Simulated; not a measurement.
# Optical spectrum of MgS (Niningerite), level by level

Settings are changed, step by step, from a base run on MgS (Niningerite).

Calculated with an electronic-structure code; DFT, PBE, plane-wave PAW, default files, scalar-relativistic, independent-particle optical response without local fields.

Most raw output is cut from this account.

## (1) Starting point

The structure is cubic, space group Fm-3m (No. 225). The conventional cell has a = 5.203 Å, b = 5.203 Å, c = 5.203 Å, α = 90.00°, β = 90.00°, γ = 90.00°. Nearest to S lie 6 Mg at 2.60 Å. Nearest to Mg lie 6 S at 2.60 Å. Farther neighbours and most contacts between anions are not listed.

## (2) Spectrum

With the density converged, the vertical transitions are summed over the zone.

The input, input.yaml:

```yaml
crystal:
  lattice:
    - [0.0, 2.60165, 2.60165]
    - [2.60165, 0.0, 2.60165]
    - [2.60165, 2.60165, 0.0]
  atoms:
    - { symbol: S, position: [0.5, 0.5, 0.5] }
    - { symbol: Mg, position: [0.0, 0.0, 0.0] }
kpoints:
  mp_grid: { grid: [7, 7, 7] }
scf:
  occupations: { method: fixed }
hamiltonian:
  xc: pbe
  pseudopotentials: { kind: paw }
output:
  optics:
    e_range: [0, 22]
    de: 0.05
    sigma: 0.1
    nscf_kmesh: { grid: [12, 12, 12] }
    bands: { spectra_wanted_up_to: 22 }
```

Started as:

```sh
> dft run input.yaml --threads 4 --pin off --max-ram 8192MiB --backend cpu --events-out ev --progress --plain --runs-dir out
```

It took 3.8 s on 4 threads of Arm Neoverse V2, shared host; peak memory 0.62 GiB.

Numbers from this step:

```
electronic dielectric constant ε∞, mean over x, y and z (by symmetry where fewer were run)                                                          : 5.898
absorption onset, first axis (α over 10⁴ cm⁻¹, or the direct gap if that lies higher)                                                               : 3.749 eV
main peak of Im epsilon, first axis                                                                                                                 : 6.104 eV
centre of weight of the strongest loss peak in the window                                                                                           : 18.00 eV
photocurrent from vertical transitions in a film 500 nm thick on a perfect mirror (two passes), AM1.5G, no front reflection, all carriers collected : 0.1237 mA/cm²
least direct gap on the mesh                                                                                                                        : 3.722 eV
bands summed                                                                                                                                        : 29
spectra valid up to                                                                                                                                 : 31.56 eV
program's estimate of the k-sum error in Im epsilon                                                                                                 : 0.07 %
electrons in the f-sum                                                                                                                              : 8.605
```

The Im ε, any direction by photon energy; read off at these points:

```csv
photon energy (eV),"Im ε, any direction"
3.50,1.0e-4
4.00,0.521
4.50,1.45
5.00,4.66
5.50,12.7
6.00,18.2
6.10,20.1
6.50,11.4
7.00,7.78
7.50,11.1
8.00,9.36
8.50,6.76
9.00,4.15
9.50,3.47
10.00,2.84
10.50,2.48
11.00,1.88
11.50,1.57
12.00,1.12
12.50,0.961
13.00,0.733
13.50,0.577
14.00,0.442
14.50,0.408
15.00,0.362
15.50,0.308
16.00,0.289
16.50,0.253
17.00,0.236
17.50,0.232
18.00,0.220
18.50,0.207
19.00,0.166
19.50,0.216
20.00,0.185
20.50,0.156
21.00,0.107
21.50,0.102
22.00,0.101
```

## (3) Sum at the mesh points, 12×12×12

Without k·p interpolation the sum runs over the mesh points alone, as most programs do it; it is cheaper and noisier.

input.yaml, as its differences from that of step 2:

```diff
@@ -21,2 +21,3 @@
     nscf_kmesh: { grid: [12, 12, 12] }
+    kdotp_interpolation: "off"
     bands: { spectra_wanted_up_to: 22 }
```

It took 2.3 s on 4 threads; peak memory 0.32 GiB; 7.5 s of CPU time.

This step gave:

| Quantity | Value |
| --- | --- |
| electronic dielectric constant ε∞, mean over x, y and z (by symmetry where fewer were run) | 5.900 |
| centre of weight of the strongest loss peak in the window | 18.02 eV |
| spectra valid up to | 32.48 eV |
| electrons in the f-sum | 8.602 |

The sum runs over mesh points 0.17 Å⁻¹ apart with no interpolation, so peaks are partly noise of the mesh and static values carry its error.

The Im ε has structure finer than the step of the table below, so its rows give means over 0.5 eV, whole bins alone (the curve runs from 0 to 22 eV). Peaks (eV: height): base run 6.10: 20.1, 7.55: 11.1; sum at the mesh points, 12×12×12 5.25: 11.7, 5.60: 18.3, 6.20: 24.1, 6.90: 11.1, 7.45: 11.2.

The runs together. Im ε against photon energy; means over each step:

```csv
photon energy (eV),base run,"sum at the mesh points, 12×12×12"
3.0,0,0
3.5,0.0192,0.0934
4.0,0.495,0.488
4.5,1.62,1.79
5.0,5.33,5.81
5.5,12.6,12.1
6.0,17.4,17.2
6.5,11.8,10.8
7.0,8.06,9.43
7.5,10.3,9.53
8.0,9.43,9.27
8.5,6.93,8.01
9.0,4.24,3.87
9.5,3.43,3.02
10.0,2.89,3.16
10.5,2.50,2.29
11.0,1.92,2.11
11.5,1.53,1.43
12.0,1.14,1.10
12.5,0.948,0.960
13.0,0.743,0.792
13.5,0.584,0.574
14.0,0.444,0.384
14.5,0.404,0.389
15.0,0.361,0.481
15.5,0.311,0.262
16.0,0.289,0.259
16.5,0.255,0.254
17.0,0.238,0.263
17.5,0.235,0.256
18.0,0.222,0.179
18.5,0.205,0.211
19.0,0.176,0.179
19.5,0.207,0.222
20.0,0.185,0.174
20.5,0.151,0.165
21.0,0.108,0.0909
21.5,0.101,0.103
```

ε∞ stays at 5.90, the least direct gap stays at 3.72 eV and the centre of weight of the strongest loss peak stays at 18.0 eV, in 60 % of the base run's time.

## (4) Norm-conserving files

Norm-conserving potentials need a higher cutoff and treat the core region otherwise than PAW, so they check the potentials.

This step: DFT, PBE, plane waves, norm-conserving files, scalar-relativistic, independent-particle optical response without local fields.

input.yaml, as its differences from that of step 3:

```diff
@@ -14,3 +14,3 @@
   xc: pbe
-  pseudopotentials: { kind: paw }
+  pseudopotentials: { kind: nc }
 output:
@@ -21,3 +21,2 @@
     nscf_kmesh: { grid: [12, 12, 12] }
-    kdotp_interpolation: "off"
     bands: { spectra_wanted_up_to: 22 }
```

Run time: 7.9 s. Hardware: 4 threads; peak memory 0.8 GiB; 30 s of CPU time.

This step gave:

```
electronic dielectric constant ε∞, mean over x, y and z (by symmetry where fewer were run)                                                          : 5.907
absorption onset, first axis (α over 10⁴ cm⁻¹, or the direct gap if that lies higher)                                                               : 3.741 eV
main peak of Im epsilon, first axis                                                                                                                 : 6.105 eV
centre of weight of the strongest loss peak in the window                                                                                           : 18.06 eV
photocurrent from vertical transitions in a film 500 nm thick on a perfect mirror (two passes), AM1.5G, no front reflection, all carriers collected : 0.1317 mA/cm²
least direct gap on the mesh                                                                                                                        : 3.714 eV
spectra valid up to                                                                                                                                 : 31.58 eV
electrons in the f-sum                                                                                                                              : 8.650
```

The runs together. Im ε against photon energy; read off at these points:

```csv
photon energy (eV),base run,norm-conserving files
3.50,1.0e-4,1.5e-4
4.00,0.521,0.527
4.50,1.45,1.47
5.00,4.66,4.67
5.50,12.7,12.7
6.00,18.2,18.2
6.10,20.1,20.0
6.50,11.4,11.4
7.00,7.78,7.79
7.50,11.1,11.1
8.00,9.36,9.37
8.50,6.76,6.86
9.00,4.15,4.17
9.50,3.47,3.50
10.00,2.84,2.85
10.50,2.48,2.51
11.00,1.88,1.90
11.50,1.57,1.58
12.00,1.12,1.14
12.50,0.961,0.972
13.00,0.733,0.743
13.50,0.577,0.590
14.00,0.442,0.450
14.50,0.408,0.416
15.00,0.362,0.369
15.50,0.308,0.315
16.00,0.289,0.295
16.50,0.253,0.260
17.00,0.236,0.241
17.50,0.232,0.239
18.00,0.220,0.228
18.50,0.207,0.217
19.00,0.166,0.171
19.50,0.216,0.225
20.00,0.185,0.191
20.50,0.156,0.164
21.00,0.107,0.111
21.50,0.102,0.106
22.00,0.101,0.105
```

ε∞ hardly moves (5.898 to 5.907), the least direct gap goes from 3.72 to 3.71 eV, the onset goes from 3.75 to 3.74 eV and the main peak stays at 6.10 eV, at 2.1 times the base run's time.

## (5) Runs side by side

Times are for 4 threads of Arm Neoverse V2, shared host. The series side by side:

```csv
no.,run,"electronic dielectric constant ε∞, mean over x, y and z (by symmetry where fewer were run)",centre of weight of the strongest loss peak in the window (eV),least direct gap on the mesh (eV),time,memory (GiB)
1,spectrum,5.898,18.00,3.722,3.8 s,0.62
2,"sum at the mesh points, 12×12×12 (k not converged)",5.900,18.02,3.722,2.3 s,0.32
3,norm-conserving files,5.907,18.06,3.714,7.9 s,0.80
```

## (6) Results

| Quantity | Value |
| --- | --- |
| electronic dielectric constant ε∞, mean over x, y and z (by symmetry where fewer were run) (independent particles) | 5.90 |
| absorption onset, first axis (α over 10⁴ cm⁻¹, or the direct gap if that lies higher) | 3.75 eV |
| main peak of Im epsilon, first axis | 6.10 eV |
| centre of weight of the strongest loss peak in the window, first axis | 18.0 eV |
| photocurrent from vertical transitions in a film 500 nm thick on a perfect mirror (two passes), AM1.5G, no front reflection, all carriers collected | 0.124 mA/cm² |

What this shows: ε∞ changes by under 1 % in “norm-conserving files” and “sum at the mesh points, 12×12×12”. The absorption coefficient passes 10⁴ cm⁻¹ at 3.75 eV, in the ultraviolet, so the visible is passed. Excitons and phonon-assisted transitions are missing, and so are local fields; PBE gaps are as a rule too small, which pulls the onset down and ε∞ up. In the base run ε includes the program's bounded estimate of what the bands above those summed add.

[Logs are printed without paths, hosts, clocks, repeated set-up lines and the standing remarks that a program may print on its own settings, such as how far it seeks lower states.]

[Hosts, paths, dates, database ids (printed as entryN), source tags and the programs' standing remarks are cut or masked in the printed files.]
